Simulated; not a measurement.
# Effective band structure of Li2ZrN2 with O on a N site, part 2 of 3

How much of the parent's band structure survives the defect in Li2ZrN2 with O on a N site?

DFT, PBEsol, plane-wave PAW, default files, scalar-relativistic.

So far. Step 2 (The host crystal): The largest force, 0.16 eV/Å, shows that the atoms would still move at this level, mesh and basis. At -2.8 GPa the cell is away from the equilibrium volume of this level: left free, it would shrink.

## (4) Unfolding onto the small cell

The supercell folds the bands of 4 small cells together. Projecting each state on the small cell's wave vectors undoes that and gives the initial-state part of what angle-resolved photoemission maps, without matrix elements.

File input.yaml:

```yaml
crystal:
  lattice:
    - [-1.6391532353, 2.8390966849, -5.43381109]
    - [-1.6391532353, 2.8390966849, 5.43381109]
    - [6.556612941, 0.0, 0.0]
  atoms:
    - { symbol: Zr, position: [-0.0061241873, -0.0007807082, -0.0069048955], spin: 0.3 }
    - { symbol: Zr, position: [0.4999263948, 0.4999469494, -0.0001266557] }
    - { symbol: Zr, position: [-0.0055627608, -0.001236264, 0.503527484], spin: 0.3 }
    - { symbol: Zr, position: [0.504763748, 0.5090902447, 0.503527484], spin: 0.3 }
    - { symbol: "N", position: [0.220417767, 0.4455476714, 0.1679559837] }
    - { symbol: "N", position: [0.7224083123, 0.9475382168, 0.1679559837] }
    - { symbol: "N", position: [0.2210880142, 0.4432388463, 0.6643268605] }
    - { symbol: "N", position: [0.7192803333, 0.946528175, 0.6658085083] }
    - { symbol: "N", position: [0.779303044, 0.5561933248, 0.3354963688] }
    - { symbol: O, position: [0.2870460229, 0.0464018401, 0.3334478629], spin: 0.3 }
    - { symbol: "N", position: [0.7799487111, 0.556336081, 0.8326797248] }
    - { symbol: "N", position: [0.2763436438, 0.0527310137, 0.8326797248] }
    - { symbol: Li, position: [0.019581112, 0.6366177832, 0.165394681], spin: 0.3 }
    - { symbol: Li, position: [0.5287768978, 0.145813569, 0.165394681], spin: 0.3 }
    - { symbol: Li, position: [0.0227868117, 0.6422043826, 0.6649911943] }
    - { symbol: Li, position: [0.5263308794, 0.1443541475, 0.6706850269], spin: 0.3 }
    - { symbol: Li, position: [0.9785742141, 0.35674242, 0.3353166341] }
    - { symbol: Li, position: [0.4745020482, 0.8560649713, 0.3305670195], spin: 0.3 }
    - { symbol: Li, position: [0.9789252575, 0.3619544285, 0.8336381643] }
    - { symbol: Li, position: [0.4716837358, 0.8547129068, 0.8336381643] }
magnetization:
  spin_polarized: true
kpoints:
  mp_grid: { grid: [4, 4, 4] }
scf:
  occupations: { method: fermi_dirac, width: 0.02 }
  n_extra_bands: 16
hamiltonian:
  xc: pbesol
  pseudopotentials: { kind: paw }
output:
  forces: true
  stress: true
  dos:
    projected:
      site_lists:
        Zr: [0, 1, 2, 3]
        "N": [4, 5, 6, 7, 8, 10, 11]
        O: [9]
        Li: [12, 13, 14, 15, 16, 17, 18, 19]
    de: 0.05
    e_range: [-30, 12]
    method: { smearing: { sigma: 0.1, scheme: gaussian } }
  eigenstates:
    kpoints:
      - [0.0, 0.0, 0.0]
      - [0.0, 0.0, 0.1]
      - [0.0, 0.0, 0.2]
      - [0.0, 0.0, 0.3]
      - [0.0, 0.0, 0.4]
      - [0.0, 0.0, 0.5]
      # [... 36 more points ...]
      - [-0.2222225, -0.2222225, -0.27777833]
      - [-0.166667, -0.166667, -0.333334]
    e_range: [-9.0, 7.0]
    unfold: { supercell_matrix: [[0, 1, -1], [0, 1, 1], [2, 0, 0]] }
```

Command:

```sh
> dft run input.yaml --threads 4 --pin off --max-ram 10240MiB --backend cpu --events-out ev --progress --plain --runs-dir out
```

Numbers of over 12 decimals in the logs are rounded to 6 here.

Output:

```text
[...]
Crystal: 20 atoms, lattice volume = 202.299 Å³
Basis set: ecut = 420 eV, 3919 PW (Γ), exchange–correlation on 90×90×90 points (8 copies of the dense FFT grid, shifted against one another)
Bands: 73, of which v1, the nominal top of the filled ones, is band 57 counted from 1 (56 counted from 0)
Symmetry: 2 space group operations
[...]
k-points: 24 of 64 (time reversal used)
[...]
Starting moments: Σ|m| = 2.4 μB on 8 of 20 sites
[...]
SCF iter   1: F=—  HF=-21377.478547 eV  |F-HF|=—  |Δ(HF+E_count)|=         —  Δρ=4.54e-2 (↑4.54e-2 ↓3.71e-2)  dr2=2.00e1  dr2_m=1.47e-1  M=0.124 μB ∫|m|=0.310 μB  β_m=0.30  ethr=3.10e-3  ⟨swp⟩=6.5  Hψ=13621  notcnv=0  defer=100
[...]
SCF iter  15: F=-21372.914975 eV  HF=-21372.914975 eV  |F-HF|=1.06e-8  |Δ(HF+E_count)|=   2.30e-8  Δρ=8.69e-7 (↑8.69e-7 ↓8.08e-7)  dr2=1.22e-8  dr2_m=3.46e-12  M=0.000 μB ∫|m|=0.000 μB  ethr=1.72e-11  ⟨swp⟩=10.3  Hψ=14058  notcnv=0
SCF 1 converged in 15 iterations: F = -21372.914975 eV  dr2 = 1.22e-8
[...]
NSCF: frozen V_eff on 44 k-points
SCF converged after 15 iterations
Magnetization: 0.0000 μB (56.5000 up, 56.5000 down)
Absolute magnetization: 0.0000 μB (∫|ρ↑−ρ↓|, with the PAW one-centre terms)
[...]
Per-site moments (μB) at R_I (Å): [(3.2027511968273046e-7, 0.913812), (3.7330103762541513e-7, 0.930372), (3.1711945993748407e-7, 0.912489), (3.171194600224699e-7, 0.912489), (-3.3750466083413514e-7, 0.851399), (-3.375046609322058e-7, 0.851399), (-2.3638609518765487e-7, 0.846261), (-2.6711172917595075e-7, 0.858028), (-4.0622942167629045e-7, 0.848646), (-3.311206636533965e-8, 0.846830), (-3.912169674925432e-7, 0.853621 [...]
Free energy (F): -21372.914975 eV
[...]
Internal energy: -21372.910263 eV  (E = F + TS)
E sigma→0 (E₀):  -21372.912619 eV
Entropy (-TS):   -0.004712 eV (-0.236 meV/atom)
Fermi energy:    11.334631 eV
[...]
--- Forces (eV/Å), atoms counted from 1 ---
  atom   1  Zr     0.00399254     0.00230509     0.00056759
  atom   2  Zr     0.00462858     0.00267231    -0.01074438
  atom   3  Zr    -0.00108402    -0.00287308     0.00564387
  atom   4  Zr    -0.00303017     0.00049776     0.00564387
  atom   5  N      0.00286714    -0.00390078    -0.00273829
  atom   6  N     -0.00194460     0.00443340    -0.00273829
  atom   7  N     -0.00380609    -0.00219745     0.00082294
  atom   8  N     -0.00161471    -0.00093225    -0.00090312
  atom   9  N     -0.00112181    -0.00064768    -0.00284414
  atom  10  O     -0.00125506    -0.00072461    -0.00252700
  atom  11  N     -0.00065662    -0.00459586     0.00253663
  atom  12  N     -0.00430844     0.00172928     0.00253663
  atom  13  Li     0.00143522     0.00349428     0.00049242
  atom  14  Li     0.00374374    -0.00050421     0.00049242
  atom  15  Li    -0.00080316    -0.00046371     0.00131176
  atom  16  Li     0.00313097     0.00180766    -0.00225550
  atom  17  Li    -0.00092236    -0.00053253     0.00266797
  atom  18  Li    -0.00314354    -0.00181493     0.00063610
  atom  19  Li     0.00243981     0.00027824     0.00071676
  atom  20  Li     0.00146087     0.00197382     0.00071676
  max |Σ_I F_I| component: 3.50e-5 eV/Å
--- Stress (GPa, compression-positive) ---
       -4.111520      -0.004673      -0.001559
       -0.004673      -4.106124      -0.000900
       -0.001558      -0.000900      -0.820510
  P = ⅓ Tr σ = -3.0127 GPa (-30.127 kbar)
--- Band table (eV; the first three rows and the last of 48) ---
  k-point 0 ↑: bands = [... 53 lower, 9.0521, 9.3295, 9.3522, 11.0201, 11.1297, 11.2854, 12.4529, 12.4558, ... 12 higher]
  k-point 1 ↑: bands = [... 53 lower, 8.5541, 8.9903, 9.0911, 11.3524, 11.6273, 11.6831, 12.2987, 12.8528, ... 12 higher]
  k-point 2 ↑: bands = [... 53 lower, 8.5911, 8.7138, 8.9833, 11.6958, 11.9216, 12.4482, 12.5486, 12.6286, ... 12 higher]
  k-point 23 ↓: bands = [... 53 lower, 8.5896, 8.6289, 8.6532, 11.4891, 11.7132, 12.4325, 12.5477, 13.0114, ... 12 higher]
```

The job ended after 48 s (4 threads of Intel Xeon at 2.60GHz (Ice Lake), shared host; peak memory 1.2 GiB).

Numbers from this step:

```yaml
pressure: -3.013 GPa
zero_of_energy: Fermi level
share_of_occupied_states_in_no_projected_shell: 0.0101 of the occupied states in the window
dos_at_the_fermi_level: 3.271 states/eV/cell
```

A(k,E), total, spin up over k along the path and E. Zero: Fermi level.

Ten even steps from '0' (0.01 eV⁻¹) to '9' (2.89 eV⁻¹), each cell a mean:
```
011333210000143110123202211234
013214762001432201211233587421
331275247534122232100124334421
214720001463103222344574433467
565100000123343555211421000015
973100001323457799998200000031
002421013000000000011331000310
000024430000000000000014443100
000000000000000000000000010000
000000000000000000000000000000
841000000000001277641000000000
477532211001234854346444554100
113355444443224211312655433521
113223455444443211223332211356
444657887668866445675466677799
445664346877785443356654444468
222343332334333222333334433432
112332112343333111222234322333
332113333100001343100000233200
000000000000000000000000000000
000000000000000000000000000000
000000000000000000000000000000
```
Columns: k along the path (Å⁻¹) from 0 to 5.35 (not evenly spaced); rows upwards: E (eV) from -8.7 to 4.30.

A(k,E), total, spin dn over k along the path and E. Zero: Fermi level.

Ten even steps from '_' (0.01 eV⁻¹) to '@' (2.89 eV⁻¹), each cell a mean:
```
__....------::..________..==--....__..::--::__::::....::--==
__..--::..==##**::____..==--::::__..::....::----++%%##==::..
----..::##++::==##++--==..::::::--::..____..::==----====::..
::..==##::______..==**--..__--::::::--====++##====----==**##
++**++..__________..::----==--++++++::....==::..________..++
@@##--..________..--::--==++####@@@@@@@@%%::____________--..
____::==::..__..--____________________....----..______--..__
________::====--____________________________..======--..____
__________________________________________________..________
____________________________________________________________
%%==..______________________..::####**==..__________________
==####++--::::....____..::--==%%++==--==**======++++==..____
....----++++==========--::::==::....--..::**++++==----++::..
....--::::--==++++==========--::....::::------::::....--++**
======**++##%%%%##****%%%%****====++**##++==******######@@@@
====++****==--==**%%######%%++====----++****++==========**%%
::::::--==------::----==------::::::----------====----==--::
....::----::....::--==--------......::::::::--==--::::------
----::....--------..________..--==--..__________::----::____
____________________________________________________________
____________________________________________________________
____________________________________________________________
```
Columns: k along the path (Å⁻¹) from 0 to 5.35 (not evenly spaced); rows upwards: E (eV) from -8.7 to 4.30.

Peaks of A(k,E) at the labelled points: for each region the eleven nearest the zero at most, each over 6 % of that point's highest, less those above the energy where the solved bands run out; weight and spread sum the levels within three half widths or 0.3 eV, so near peaks share levels. Peaks of the spectral function, the first 40 of 59 rows:

```csv
point,weight on,E (eV),A (1/eV),weight near the peak,rms spread of levels (eV)
Γ,total,-4.54,6.641,3.229,0.115
Γ,total,-3.6,0.945,0.363,0.136
Γ,total,-3.2,1.357,0.45,0.067
Γ,total,-2.72,1.193,0.24,0.057
Γ,total,-2.28,6.12,4.901,0.135
Γ,total,-2,11.15,4.89,0.134
Γ,total,1.12,12.81,3.949,0.001
Γ,total,1.7,6.718,1.96,0
Γ,total,2.24,2.868,0.768,0
Γ,total,2.84,3.727,1.115,0.005
M,total,-5.32,4.202,1.569,0.054
M,total,-4.68,3.793,1.53,0.105
M,total,-4.28,9.512,3.258,0.07
M,total,-3.6,4.714,2.534,0.136
M,total,-3.34,5.354,2.913,0.155
M,total,-2.72,3.255,1.104,0.052
M,total,-0.3,2.19,1.958,0.114
M,total,-0.06,4.883,1.958,0.114
M,total,3.22,6.308,3.933,0.117
M,total,3.44,7.126,3.933,0.117
K,total,-5,7.846,3.551,0.122
K,total,-4.56,2.398,1.084,0.193
K,total,-4.2,5.174,3.375,0.147
K,total,-3.96,7.037,3.211,0.124
K,total,-3.1,5.557,1.76,0.032
K,total,0.54,0.844,0.223,0
K,total,1.36,4.619,1.865,0.087
K,total,2.38,9.062,3.23,0.039
K,total,2.84,1.822,0.603,0.11
K,total,3.08,1.337,0.731,0.143
A,total,-5.16,4.692,1.948,0.088
A,total,-4.42,7.691,3.621,0.113
A,total,-4.04,3.628,1.235,0.115
A,total,-3.46,1.972,0.737,0.09
A,total,-2.66,1.098,0.176,0.023
A,total,-2.18,10.2,3.319,0.021
A,total,1.04,12.64,3.948,0.002
A,total,2.16,6.126,1.885,0
A,total,3.94,2.071,0.57,0
L,total,-5.96,1.87,0.462,0
```

The DOS has structure finer than the step of the table below, so its rows give means over 2 eV, whole bins alone (the curve runs from -30.0 to 4.12 eV). Peaks (eV: height): total -27.8: 37.4, -14.4: 17.3, -4.4: 21.5, 3.3: 16.1; N 2p -5.4: 8.39, -4.4: 14.3, -2.8: 11.9, 3.3: 1.97; Zr 4d 0.4: 5.62, 1.1: 6.36, 2.3: 8.58, 3.3: 11.8; O 2p -6.3: 7.80, -5.4: 1.56; Li 2s -14.0: 0.920, -5.4: 1.05, 3.1: 1.19, 3.9: 1.67.

* holds the states left over by the projection beside any projected weight of its own, shared among the starred shells. The DOS by E, zero at the Fermi level; means over each step; 7 of 11 lines; values in states/eV/cell:

```csv
E (eV),total,N 2p,Zr 4d,O 2p,Li 2s,Zr 5s,Zr 5p*
-28,12.0,0.196,0.0477,0.0148,0.0667,0.0340,0
-26,0,0,0,0,0,0,0
-24,0,0,0,0,0,0,0
-22,0,0,0,0,0,0,0
-20,1.000,3.6e-4,0.0562,9.4e-6,0.0477,0.0341,0.0231
-18,0,0,0,0,0,0,0
-16,0.0677,2.4e-4,0.00238,2.3e-5,0.0106,0.0161,3.8e-4
-14,6.93,0.00810,0.743,0.00112,0.435,0.384,0.174
-12,0,0,0,0,0,0,0
-10,0,0,0,0,0,0,0
-8,1.5e-4,3.9e-5,3.6e-5,5.1e-5,1.2e-5,9.4e-6,0
-6,7.18,2.72,1.53,2.04,0.404,0.292,0.0800
-4,13.0,9.14,2.48,0.443,0.305,0.142,0.225
-2,3.77,3.27,0.216,0.0527,0.0605,0.0121,0.0723
0,2.95,0.593,2.02,0.0523,0.0909,0.0549,0.0371
2,6.75,1.08,4.73,0.0932,0.266,0.0777,0.135
```

Sums over each group's atoms; a table of it gives point samples, which can step over narrow peaks. The DOS of the group by E, zero at the Fermi level; 7 of 8 lines; values in states/eV:

```csv
E (eV),N: N 2p,Zr: Zr 4d,O: O 2p,Li: Li 2s,Zr: Zr 5s,N: N 2s,O: O 2s
-28,0.376,0.119,0.0340,0.211,0.110,0.309,0.0435
-26,0,0,0,0,0,0,0
-24,0,0,0,0,0,0,0
-22,0,0,0,0,0,0,0
-20,0,5.8e-5,0,4.8e-5,3.5e-5,0,8.5e-4
-18,0,0,0,0,0,0,0
-16,0,0,0,0,0,0,0
-14,0.0105,1.17,7.5e-4,0.658,0.349,8.75,0.00306
-12,0,0,0,0,0,0,0
-10,0,0,0,0,0,0,0
-8,0,0,0,0,0,0,0
-6,1.28,1.08,2.58,0.272,0.224,0.0692,0.00504
-4,9.60,2.35,0.361,0.247,0.155,0.183,0.0111
-2,0.684,0.0138,0.0126,0.00261,2.5e-4,4.5e-4,1.0e-4
0,0.527,1.81,0.0437,0.0892,0.0743,0.0401,0.00866
2,0.908,3.40,0.0684,0.262,0.120,0.0713,0.0309
4,0.648,1.51,0.0782,1.38,0.125,0.631,0.0310
```

Simulated valence spectra by photon energy, shown to 13 eV, since a deeper line would dwarf them at some energies; the 100 % can be that line's tail at the edge; this run's widths, added to any smearing of the DOS itself: Gaussian 0.2 eV, Lorentzian 0.05 eV. Table of intensity by binding energy, zero at the Fermi level; values in % of the maximum within 13 eV:

```csv
binding energy (eV),21.2 eV,40.8 eV,1486.7 eV,5414.7 eV,9251.7 eV
-1.0,0.109,0.107,0.164,0.235,0.221
-0.5,0.214,0.187,0.378,0.457,0.400
0.0,9.45,6.37,21.8,22.3,17.8
0.5,1.73,1.22,3.84,3.96,3.16
1.0,0.324,0.335,0.346,0.439,0.400
1.5,0.510,0.566,0.357,0.458,0.424
2.0,4.87,5.72,1.36,1.34,1.13
2.5,33.6,38.7,11.7,11.5,9.60
3.0,59.6,67.6,28.4,31.6,28.3
3.5,47.2,52.8,29.4,32.2,28.1
4.0,65.8,69.5,55.4,61.9,54.7
4.5,94.8,94.7,96.2,97.3,78.6
5.0,59.1,59.2,64.8,75.5,70.1
5.5,45.5,46.8,51.0,69.5,74.7
6.0,23.9,30.2,27.6,37.4,40.5
6.5,30.7,39.1,37.2,56.5,66.4
7.0,1.19,1.42,1.50,2.29,2.62
7.5,0.346,0.410,0.471,0.759,0.815
8.0,0.206,0.245,0.325,0.568,0.602
8.5,0.143,0.173,0.270,0.507,0.537
9.0,0.106,0.133,0.250,0.498,0.527
9.5,0.0828,0.109,0.250,0.520,0.552
10.0,0.0667,0.0949,0.266,0.571,0.607
10.5,0.0551,0.0874,0.300,0.656,0.699
11.0,0.0463,0.0860,0.361,0.794,0.847
11.5,-,0.0922,0.467,1.02,1.09
12.0,-,0.112,0.668,1.45,1.55
12.5,-,0.163,1.12,2.40,2.56
```

Maxima picked by a test of local sharpness, so broad peaks and shoulders can be missing; peaks within 0.45 eV of a curve's cut are left out. Valence peaks, by row, the first 40 of 46 rows:

```csv
photon energy (eV),binding energy (eV),height (% of the maximum within 13 eV),main shell,its share (%)
21.2,6.3,46.99,O 2p,51.42
21.2,5.3,64.68,N 2p,57.85
21.2,4.4,100,N 2p,66.2
21.2,3.45,48.89,N 2p,80.09
21.2,2.9,62.37,N 2p,88.34
21.2,0.1,13.91,Zr 4d,78.85
40.8,27.7,188.2,Zr 4p,97.57
40.8,19.55,13.01,O 2s,88.65
40.8,14.35,40.47,N 2s,78.12
40.8,13.9,31.56,N 2s,86.85
40.8,6.3,62.6,O 2p,70.41
40.8,5.3,66.5,N 2p,67.4
40.8,4.4,100,N 2p,79.3
40.8,3.45,54.96,N 2p,85.35
40.8,2.9,71.2,N 2p,92.7
40.8,0.1,9.333,Zr 4d,60.57
1487,27.7,2932,Zr 4p,99.72
1487,19.55,212.6,O 2s,95.74
1487,14.35,318.2,N 2s,83.89
1487,13.9,254.6,N 2s,90.91
1487,6.3,53.6,Zr 4d,66.13
1487,5.3,72.31,Zr 4d,78.62
1487,4.4,100,Zr 4d,84.73
1487,3.5,29.74,Zr 4d,68.86
1487,3,28.85,Zr 4d,62.65
1487,0.1,32.09,Zr 4d,92.9
5415,27.7,10023,Zr 4p,99.83
5415,19.55,481.7,O 2s,95.42
5415,14.35,643.2,N 2s,85.81
5415,13.9,523.2,N 2s,91.46
5415,6.3,76.84,Zr 5s,44.65
5415,5.35,95.19,Zr 4d,49.93
5415,4.4,100,Zr 4d,71.68
5415,3.5,32.54,Zr 4d,53.24
5415,3,32.11,Zr 4d,47.62
5415,0.1,32.77,Zr 4d,76.98
9252,27.7,10754,Zr 4p,99.82
9252,19.55,519.5,O 2s,94.24
9252,14.4,691.2,N 2s,81.5
9252,13.9,553,N 2s,89.89
```

(Part 2 of 3 ends here.)

[Logs are printed without paths, hosts, clocks, repeated set-up lines and the standing remarks that a program may print on its own settings, such as how far it seeks lower states.]

[Hosts, paths, dates, database ids (printed as entryN), source tags and the programs' standing remarks are cut or masked in the printed files.]

[Maps of the electrostatic potential energy from the program leave out the sawtooth potential of an applied field or a dipole correction, so their vacuum need not be flat; work functions include it.]
